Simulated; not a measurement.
Rows from a G0W0 calculation on As2O3 (layers cut from the bulk crystal) (G0W0 on PBE, plane waves, PAW; PAW set soft_1; 2×4×1 mesh, 348 empty bands, screening to 28 eV, PAW set soft_1 files), in eV. Spin-orbit coupling is left out.

| row | Σx | Σc | Vxc | Z |
| --- | --- | --- | --- | --- |
| A | -9.34 | -2.80 | -14.04 | 0.82 |
| B | -22.45 | 2.62 | -18.78 | 0.80 |
| C | -7.37 | -2.43 | -11.50 | 0.85 |
| D | -21.67 | 2.62 | -17.94 | 0.80 |
| E | -24.03 | 3.72 | -19.00 | 0.78 |
| F | -9.16 | -2.70 | -13.70 | 0.83 |

Which rows are filled states and which are empty ones, and how can one tell?

Filled: B, D and E. Empty: A, C and F. The sign of Σc tells: for a filled state bare exchange, which holds its interaction with itself, lies below Vxc (Σx − Vxc is -3.7 eV or lower here) and screening gives part back as a positive Σc. For an empty state Σx lies above Vxc (+4.1 eV or more) and the Coulomb hole leaves Σc negative.

Measured cost: 97 s on 4 threads of Intel Xeon 6975P-C (Granite Rapids), shared host (G0W0, PBE, As2O3, 10 atoms, k-mesh 2×4×1, cutoff 420 eV, 348 empty bands, screening cutoff 28 eV, contour deformation).

[Runs of the session that timed out or met a known fault of the program may be left out.]

[Cells called generated may have been cut or substituted from an entry of the Crystallography Open Database or the Materials Project.]

[Hosts, paths, dates, database ids (printed as entryN), source tags and the programs' standing remarks are cut or masked in the printed files.]
